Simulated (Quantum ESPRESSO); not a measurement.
# Bands by layer and vacuum level of trilayer T-PtS2, part 5 of 6

How far below the vacuum do the levels of trilayer T-PtS2 lie, and where along the normal do they sit?

Quantum ESPRESSO 7.5; DFT, PBEsol, plane waves, ultrasoft GBRV pseudopotentials, scalar-relativistic (the session's first sound run).

So far. Step 2 (The crystal that the slab is cut from): At this level the gap is 0.85 eV on the k-mesh of the self-consistent run, which can miss the band edges. Step 3 (Relaxation): Moves this large partly reflect the lattice, which isn't this functional's own: the parent crystal stands at 5.9 GPa.

**6. Bands by layer (continued)**

Peaks of A(k,E) at the labelled points: for each region the eleven nearest the zero at most, each over 6 % of that point's highest, and the highest may be left out; weight and spread sum the levels within three half widths or 0.3 eV, so near peaks share levels. Peaks of the spectral function, the first 40 of 99 rows:

```
point  weight on  E (eV)  A (1/eV)  weight near the peak  rms spread of levels (eV)
    K      total   -4.49     8.009                     5                      0.095
    K      total   -4.05      7.17                     3                      0.108
    K      total   -3.81     13.23                     3                      0.108
    K      total   -3.45     6.597                     1                          0
    K      total   -2.81     6.616                     1                          0
    K      total   -2.39      13.3                     2                          0
    K      total   -2.09     13.12                     4                      0.154
    K      total   -1.77     13.13                     2                          0
    K      total    0.51     12.56                     2                          0
    K      total    1.25     12.85                     2                          0
    K      total    2.09     12.53                     2                          0
    K        top   -4.49     2.239                  1.83                      0.087
    K        top   -4.03      1.13                 1.105                       0.07
    K        top   -3.81     6.384                 1.105                       0.07
    K        top   -3.45     2.548                 0.386                          0
    K        top   -2.81     1.822                 0.273                          0
    K        top   -2.39     2.883                 0.418                          0
    K        top   -2.09     5.572                 1.284                      0.144
    K        top   -1.77     4.784                 0.727                          0
    K        top    0.51     4.219                 0.671                          0
    K        top    1.25     5.297                 0.827                          0
    K        top    2.09      3.26                 0.519                          0
    K     middle   -4.69     5.148                 2.431                      0.164
    K     middle   -4.49     3.531                  1.34                      0.098
    K     middle   -4.05     4.929                  0.79                      0.038
    K     middle   -3.45     1.502                 0.228                          0
    K     middle   -2.81     2.972                 0.453                          0
    K     middle   -2.39     7.533                 1.164                          0
    K     middle   -2.09     1.971                 1.431                       0.12
    K     middle   -1.77     3.563                 0.545                          0
    K     middle    0.51     4.123                 0.658                          0
    K     middle    1.25      2.25                 0.346                          0
    K     middle    2.09     6.005                 0.962                          0
    Γ      total   -2.91     6.632                     1                          0
    Γ      total   -2.49     6.811                     1                          0
    Γ      total   -1.99     25.53                     4                      0.005
    Γ      total   -1.63     14.06                     4                      0.097
    Γ      total   -1.45      13.4                     4                      0.097
    Γ      total   -0.87     6.603                     1                          0
    Γ      total   -0.01     6.338                     1                          0
```

States with weight above 0.08 nearest the zero at K of the zone, within the window kept, -7.8 to 4.7 eV (levels that the program groups as degenerate share a row):

```
E (eV)  weight, total  weight, top  weight, middle
 -3.81           1.00         0.50            0.00
 -3.81           1.00         0.49            0.02
 -3.44           1.00         0.39            0.23
 -2.81           1.00         0.27            0.45
 -2.39           2.00         0.42            1.16
 -2.08           2.00         0.87            0.27
 -1.77           2.00         0.73            0.55
  0.51           2.00         0.67            0.66
  1.25           2.00         0.83            0.35
  2.08           2.00         0.52            0.96
```

States with weight above 0.08 nearest the zero at Γ of the zone, within the window kept, -7.8 to 4.7 eV (levels that the program groups as degenerate share a row):

```
E (eV)  weight, total  weight, top  weight, middle
 -2.48           1.00         0.19            0.63
 -2.00           2.00         0.33            1.34
 -1.99           2.00         1.00            0.01
 -1.63           2.00         0.98            0.04
 -1.44           2.00         0.69            0.62
 -0.87           1.00         0.28            0.43
  0.00           1.00         0.26            0.48
  1.45           2.00         0.45            1.09
  2.02           2.00         0.96            0.08
  2.48           2.00         0.59            0.82
```

States with weight above 0.08 nearest the zero at M of the zone, within the window kept, -7.8 to 4.7 eV (levels that the program groups as degenerate share a row):

```
E (eV)  weight, total  weight, top  weight, middle
 -2.95           1.00         0.48            0.04
 -2.88           1.00         0.49            0.02
 -2.30           1.00         0.34            0.32
 -1.58           1.00         0.27            0.47
  1.08           1.00         0.24            0.52
  1.16           1.00         0.25            0.50
  1.72           1.00         0.48            0.05
  1.81           1.00         0.48            0.04
  1.98           1.00         0.28            0.43
  2.46           1.00         0.28            0.43
```

**7. With spin–orbit coupling: self-consistent run**

This step: DFT, PBEsol, plane waves, norm-conserving PseudoDojo pseudopotentials, with spin-orbit coupling (Quantum ESPRESSO 7.5).

Spin–orbit coupling splits and shifts levels of heavy atoms, so the bands are solved again with spinors.

scf.in reads:

```
&control
  calculation = 'scf'
  prefix = 'pes'
  outdir = './tmp'
  pseudo_dir = './pp'
  tprnfor = .true.
/
&system
  ibrav = 0
  nat = 9
  ntyp = 2
  ecutwfc = 84.0
  ecutrho = 336.0
  occupations = 'smearing'
  nbnd = 110
  smearing = 'fd'
  degauss = 0.00147
  noncolin = .true.
  lspinorb = .true.
/
&electrons
  conv_thr = 5.4e-08
  mixing_beta = 0.3
  electron_maxstep = 120
  mixing_mode = 'local-TF'
/
ATOMIC_SPECIES
S 32.0600 S.upf
Pt 195.0840 Pt.upf
CELL_PARAMETERS angstrom
 3.543200190 0.000000000 0.000000000
 -1.771600100 3.068499950 0.000000000
 0.000000000 0.000000000 27.365215760
ATOMIC_POSITIONS crystal
S 0.333333330 0.666666670 0.708480240
Pt 0.000000000 0.000000000 0.663784680
S 0.666666670 0.333333330 0.620349480
S 0.333333330 0.666666670 0.543711340
Pt 0.000000000 0.000000000 0.500000000
S 0.666666670 0.333333330 0.456288660
S 0.333333330 0.666666670 0.379650520
Pt 0.000000000 0.000000000 0.336215320
S 0.666666670 0.333333330 0.291519760
K_POINTS automatic
12 12 1 0 0 0
```

Command:

```sh
$ OMP_NUM_THREADS=1 mpirun -n 4 pw.x -nk 4 -in scf.in > scf.out
```

What it wrote:

```text
[banner, memory and clock lines left out]
Program PWSCF v.7.5 starts

          URL

     Message from routine setup:
     using ibrav=0 with symmetry is DISCOURAGED, use correct ibrav instead

     G-vector sticks info

     bravais-lattice index     =            0
     lattice parameter (alat)  =       6.6957  a.u.
     unit-cell volume          =    2007.7854 (a.u.)^3
     number of atoms/cell      =            9
     number of atomic types    =            2
     number of electrons       =        90.00
     number of Kohn-Sham states=          110
     kinetic-energy cutoff     =      84.0000  Ry
     charge density cutoff     =     336.0000  Ry
     scf convergence threshold =      5.4E-08
     mixing beta               =       0.3000
     number of iterations used =            8  local-TF  mixing
     Exchange-correlation= PBESOL
                           (   1   4  10   8   0   0   0)
     Non magnetic calculation with spin-orbit

     celldm(1)=   6.695678  celldm(2)=   0.000000  celldm(3)=   0.000000
     celldm(4)=   0.000000  celldm(5)=   0.000000  celldm(6)=   0.000000

     crystal axes: (cart. coord. in units of alat)
               a(1) = (   1.000000   0.000000   0.000000 )
               a(2) = (  -0.500000   0.866025   0.000000 )
               a(3) = (   0.000000   0.000000   7.723305 )

     reciprocal axes: (cart. coord. in units 2 pi/alat)
               b(1) = (  1.000000  0.577351 -0.000000 )
               b(2) = (  0.000000  1.154701  0.000000 )
               b(3) = (  0.000000 -0.000000  0.129478 )

     PseudoPot. # 1 for S  read from file:
     ./pp/S.upf
     Pseudo is Norm-conserving + core correction, Zval =  6.0
     Generated using ONCVPSP code by D. R. Hamann
     Using radial grid of 1146 points, 10 beta functions with:
                l(1) =   0
                l(2) =   0
                l(3) =   1
                l(4) =   1
                l(5) =   1
                l(6) =   1
                l(7) =   2
                l(8) =   2
                l(9) =   2
               l(10) =   2

     PseudoPot. # 2 for Pt read from file:
     ./pp/Pt.upf
     Pseudo is Norm-conserving + core correction, Zval = 18.0
     Generated using ONCVPSP code by D. R. Hamann
     Using radial grid of 1358 points, 14 beta functions with:
                l(1) =   0
                l(2) =   0
                l(3) =   1
                l(4) =   1
                l(5) =   1
                l(6) =   1
                l(7) =   2
                l(8) =   2
                l(9) =   2
               l(10) =   2
               l(11) =   3
               l(12) =   3
               l(13) =   3
               l(14) =   3

     atomic species   valence    mass     pseudopotential
     S                 6.00    32.06000     S ( 1.00)
     Pt               18.00   195.08400     Pt( 1.00)

     12 Sym. Ops., with inversion, found

   Cartesian axes

     site n.     atom                  positions (alat units)
         1        S      tau(   1) = (  -0.0000000   0.5773500   5.4718090  )
         2        Pt     tau(   2) = (   0.0000000   0.0000000   5.1266115  )
         3        S      tau(   3) = (   0.5000000   0.2886750   4.7911482  )
         4        S      tau(   4) = (  -0.0000000   0.5773500   4.1992485  )
         5        Pt     tau(   5) = (   0.0000000   0.0000000   3.8616525  )
         6        S      tau(   6) = (   0.5000000   0.2886750   3.5240565  )
         7        S      tau(   7) = (  -0.0000000   0.5773500   2.9321568  )
         8        Pt     tau(   8) = (   0.0000000   0.0000000   2.5966935  )
         9        S      tau(   9) = (   0.5000000   0.2886750   2.2514960  )

     number of k points=    19  Fermi-Dirac smearing, width (Ry)=  0.0015
                       cart. coord. in units 2pi/alat
        k(    1) = (   0.0000000   0.0000000   0.0000000), wk =   0.0069444
        k(    2) = (   0.0000000   0.0962251   0.0000000), wk =   0.0416667
        k(    3) = (   0.0000000   0.1924502   0.0000000), wk =   0.0416667
        k(    4) = (   0.0000000   0.2886753   0.0000000), wk =   0.0416667
        k(    5) = (   0.0000000   0.3849004   0.0000000), wk =   0.0416667
        k(    6) = (   0.0000000   0.4811254   0.0000000), wk =   0.0416667
        k(    7) = (   0.0000000  -0.5773505   0.0000000), wk =   0.0208333
        k(    8) = (   0.0833333   0.1443376   0.0000000), wk =   0.0416667
        k(    9) = (   0.0833333   0.2405627   0.0000000), wk =   0.0833333
        k(   10) = (   0.0833333   0.3367878   0.0000000), wk =   0.0833333
        k(   11) = (   0.0833333   0.4330129   0.0000000), wk =   0.0833333
        k(   12) = (   0.0833333   0.5292380   0.0000000), wk =   0.0833333
        k(   13) = (   0.1666667   0.2886753   0.0000000), wk =   0.0416667
        k(   14) = (   0.1666667   0.3849004   0.0000000), wk =   0.0833333
        k(   15) = (   0.1666667   0.4811254   0.0000000), wk =   0.0833333
        k(   16) = (   0.1666667   0.5773505   0.0000000), wk =   0.0416667
        k(   17) = (   0.2500000   0.4330129   0.0000000), wk =   0.0416667
        k(   18) = (   0.2500000   0.5292380   0.0000000), wk =   0.0833333
        k(   19) = (   0.3333333   0.5773505   0.0000000), wk =   0.0138889

     Dense  grid:   209083 G-vectors     FFT dimensions: (  40,  40, 320)

     Initial potential from superposition of free atoms

     starting charge      89.9994, renormalised to      90.0000

     negative rho (up, down):  1.725E-05 0.000E+00
     Starting wfcs are  108 randomized atomic wfcs +    2 random wfcs

     per-process dynamical memory:   914.2 Mb

     Self-consistent Calculation

     iteration #  1     ecut=    84.00 Ry     beta= 0.30
     Davidson diagonalization with overlap
     ethr =  1.00E-02,  avg # of iterations =  6.2

     negative rho (up, down):  5.414E-04 0.000E+00

     total energy              =    -917.18346243 Ry
     estimated scf accuracy    <       1.35673598 Ry

     iteration #  2     ecut=    84.00 Ry     beta= 0.30
     Davidson diagonalization with overlap
     ethr =  1.51E-03,  avg # of iterations =  1.0

     negative rho (up, down):  1.954E-03 0.000E+00

     total energy              =    -917.05349480 Ry
     estimated scf accuracy    <       0.49670190 Ry

     iteration #  3     ecut=    84.00 Ry     beta= 0.30
     Davidson diagonalization with overlap
     ethr =  5.52E-04,  avg # of iterations =  2.3

     negative rho (up, down):  2.183E-03 0.000E+00

     total energy              =    -917.14457839 Ry
     estimated scf accuracy    <       0.01164909 Ry

[...]
Davidson diagonalization with overlap
     ethr =  2.71E-08,  avg # of iterations =  1.1

     negative rho (up, down):  4.480E-04 0.000E+00

     total energy              =    -917.14661220 Ry
     estimated scf accuracy    <       0.00001509 Ry

     iteration # 11     ecut=    84.00 Ry     beta= 0.30
     Davidson diagonalization with overlap
     ethr =  1.68E-08,  avg # of iterations =  6.1

     negative rho (up, down):  2.725E-04 0.000E+00

     total energy              =    -917.14661522 Ry
     estimated scf accuracy    <       0.00000677 Ry

     iteration # 12     ecut=    84.00 Ry     beta= 0.30
     Davidson diagonalization with overlap
     ethr =  7.52E-09,  avg # of iterations =  1.7

     negative rho (up, down):  1.205E-04 0.000E+00

     total energy              =    -917.14661114 Ry
     estimated scf accuracy    <       0.00000601 Ry

     iteration # 13     ecut=    84.00 Ry     beta= 0.30
     Davidson diagonalization with overlap
     ethr =  6.67E-09,  avg # of iterations =  4.2

     negative rho (up, down):  2.490E-05 0.000E+00

     total energy              =    -917.14661187 Ry
     estimated scf accuracy    <       0.00000035 Ry

     iteration # 14     ecut=    84.00 Ry     beta= 0.30
     Davidson diagonalization with overlap
     ethr =  3.84E-10,  avg # of iterations =  3.3

     total energy              =    -917.14661199 Ry
     estimated scf accuracy    <       0.00000007 Ry

     iteration # 15     ecut=    84.00 Ry     beta= 0.30
     Davidson diagonalization with overlap
     ethr =  7.75E-11,  avg # of iterations =  2.0

     total energy              =    -917.14661194 Ry
     estimated scf accuracy    <       0.00000006 Ry

     iteration # 16     ecut=    84.00 Ry     beta= 0.30
     Davidson diagonalization with overlap
     ethr =  6.69E-11,  avg # of iterations =  2.0

     End of self-consistent calculation

          k = 0.0000 0.0000 0.0000 ( 26071 PWs)   bands (ev):

   -95.8090 -95.8090 -95.7592 -95.7592 -95.7592 -95.7592 -61.1013 -61.1013
   -61.0486 -61.0486 -61.0486 -61.0486 -46.1135 -46.1135 -46.0562 -46.0562
   -46.0562 -46.0562 -46.0434 -46.0434 -45.9870 -45.9870 -45.9870 -45.9870
   -12.1841 -12.1841 -11.7584 -11.7584 -11.3615 -11.3615  -9.9094  -9.9094
    -9.1607  -9.1607  -8.5831  -8.5831  -3.6830  -3.6830  -3.5441  -3.5441
    -3.3985  -3.3985  -3.3908  -3.3908  -3.1569  -3.1569  -3.0970  -3.0970
    -3.0255  -3.0255  -2.7035  -2.7035  -1.9280  -1.9280  -0.5113  -0.5113
    -0.4262  -0.4262  -0.3735  -0.3735  -0.3199  -0.3199  -0.2155  -0.2155
    -0.1989  -0.1989   1.0401   1.0401   1.5222   1.5222   1.8196   1.8196
     1.9835   1.9835   1.9875   1.9875   2.0192   2.0192   2.1713   2.1713
     2.3321   2.3321   2.3905   2.3905   2.6042   2.6042   3.0746   3.0746
     3.9386   3.9386   5.2597   5.2597   5.5283   5.5283   5.8399   5.8399
     6.0824   6.0824   6.2975   6.2975   6.5474   6.5474   7.4654   7.4654
     8.1665   8.1665   8.5974   8.5974   8.6049   8.6049

          k = 0.0000 0.0962 0.0000 ( 26071 PWs)   bands (ev):

   -95.8089 -95.8089 -95.7592 -95.7592 -95.7592 -95.7592 -61.1015 -61.1015
   -61.0488 -61.0488 -61.0488 -61.0488 -46.1150 -46.1150 -46.0576 -46.0576
   -46.0576 -46.0576 -46.0437 -46.0437 -45.9873 -45.9873 -45.9872 -45.9872
[...]
8.5076   8.5076   8.7888   8.7888   8.8672   8.8672

          k = 0.0000 0.1925 0.0000 ( 26091 PWs)   bands (ev):

[...]
8.9636   8.9636   9.0347   9.0348   9.2164   9.2164

          k = 0.0000 0.2887 0.0000 ( 26101 PWs)   bands (ev):

[...]
8.9525   8.9525   9.4318   9.4319   9.6253   9.6253

          k = 0.0000 0.3849 0.0000 ( 26125 PWs)   bands (ev):

[...]
8.7086   8.7086   9.0336   9.0336   9.5523   9.5524

          k = 0.0000 0.4811 0.0000 ( 26121 PWs)   bands (ev):

[...]
8.7020   8.7020   9.0263   9.0263   9.1539   9.1539

          k = 0.0000-0.5774 0.0000 ( 26166 PWs)   bands (ev):

[...]
8.7678   8.7678   8.9325   8.9325   9.0645   9.0645

          k = 0.0833 0.1443 0.0000 ( 26103 PWs)   bands (ev):

[...]
8.8907   8.8907   9.0820   9.0820   9.2892   9.2893

          k = 0.0833 0.2406 0.0000 ( 26108 PWs)   bands (ev):

[...]
9.3600   9.3601   9.4286   9.4286   9.4980   9.4980

          k = 0.0833 0.3368 0.0000 ( 26103 PWs)   bands (ev):

[...]
9.0585   9.0585   9.4889   9.4889   9.9667   9.9668

          k = 0.0833 0.4330 0.0000 ( 26122 PWs)   bands (ev):

[...]
8.8728   8.8728   9.1315   9.1315   9.5701   9.5701

          k = 0.0833 0.5292 0.0000 ( 26122 PWs)   bands (ev):

[...]
8.9237   8.9237   9.1708   9.1708   9.2628   9.2629

          k = 0.1667 0.2887 0.0000 ( 26100 PWs)   bands (ev):

[...]
9.4421   9.4422   9.7967   9.7968   9.9262   9.9267

          k = 0.1667 0.3849 0.0000 ( 26074 PWs)   bands (ev):

[...]
9.3390   9.3390   9.8401   9.8401  10.1814  10.1815

          k = 0.1667 0.4811 0.0000 ( 26113 PWs)   bands (ev):

[...]
9.2872   9.2872   9.5774   9.5774   9.9903   9.9903

          k = 0.1667 0.5774 0.0000 ( 26112 PWs)   bands (ev):

[...]
9.2814   9.2814   9.5387   9.5387   9.8258   9.8258

          k = 0.2500 0.4330 0.0000 ( 26052 PWs)   bands (ev):

[...]
9.5918   9.5918  10.2135  10.2135  10.5318  10.5318

          k = 0.2500 0.5292 0.0000 ( 26078 PWs)   bands (ev):

[...]
9.6201   9.6201  10.2622  10.2622  10.7366  10.7366

          k = 0.3333 0.5774 0.0000 ( 26082 PWs)   bands (ev):

[...]
-3.1915  -3.1915  -3.1587  -3.1587  -3.0567  -3.0567  -2.9354  -2.9354
    -2.8122  -2.8122  -2.6428  -2.6428  -2.5131  -2.5131  -1.2650  -1.2650
    -1.1077  -1.1077  -1.0012  -1.0012  -0.8410  -0.8410  -0.7881  -0.7881
    -0.6287  -0.6287  -0.5788  -0.5788  -0.1117  -0.1117   0.0963   0.0963
     0.1237   0.1237   0.4561   0.4561   1.0547   1.0547   1.4949   1.4949
     1.7452   1.7452   1.7756   1.7756   2.0112   2.0112   2.0655   2.0655
     2.2733   2.2733   4.3835   4.3835   4.5879   4.5879   5.1533   5.1533
     5.2758   5.2758   6.0235   6.0235   6.0594   6.0594   8.7431   8.7431
     9.6874   9.6874  10.6622  10.6622  11.3827  11.3827

     the Fermi energy is     4.1481 ev

!    total energy              =    -917.14661196 Ry
     estimated scf accuracy    <          3.6E-09 Ry
     smearing contrib. (-TS)   =      -0.00000002 Ry
     internal energy E=F+TS    =    -917.14661194 Ry

     The total energy is F=E-TS. E is the sum of the following terms:
     one-electron contribution =   -6538.06647541 Ry
     hartree contribution      =    3278.06273697 Ry
     xc contribution           =    -180.13180116 Ry
     ewald contribution        =    2522.98892767 Ry

     convergence has been achieved in  16 iterations

     Forces acting on atoms (cartesian axes, Ry/au):

     atom    1 type  1   force =     0.00000000    0.00000000    0.00313728
     atom    2 type  2   force =     0.00000000   -0.00000000    0.00508071
     atom    3 type  1   force =     0.00000000    0.00000000    0.00025607
     atom    4 type  1   force =     0.00000000   -0.00000000    0.00315638
     atom    5 type  2   force =    -0.00000000    0.00000000    0.00000000
     atom    6 type  1   force =     0.00000000   -0.00000000   -0.00315638
     atom    7 type  1   force =    -0.00000000   -0.00000000   -0.00025607
     atom    8 type  2   force =     0.00000000   -0.00000000   -0.00508071
     atom    9 type  1   force =     0.00000000   -0.00000000   -0.00313728

     Total force =     0.009559     Total SCF correction =     0.000086

     XML data file, charge density, pseudopotentials, collected wavefunctions

                                        0.00s GPU  (     438 calls)
```

Run time: 25 min. Hardware: 4 MPI ranks of Intel Xeon Platinum 8259CL at 2.50GHz (Skylake/Cascade Lake), shared host.

This step gave:

| Item | Value |
| --- | --- |
| free energy | -12478.4154 eV |
| Fermi energy | 4.148 eV |
| gap on the k-mesh | 0.4450 eV |

[end of part 5 of 6]

[Logs are printed without paths, hosts, clocks, repeated set-up lines and the standing remarks that a program may print on its own settings, such as how far it seeks lower states.]

[Hosts, paths, dates, database ids (printed as entryN), source tags and the programs' standing remarks are cut or masked in the printed files.]

[Maps of the electrostatic potential energy from the unnamed code leave out the sawtooth potential of an applied field or a dipole correction, so their vacuum need not be flat; work functions include it.]
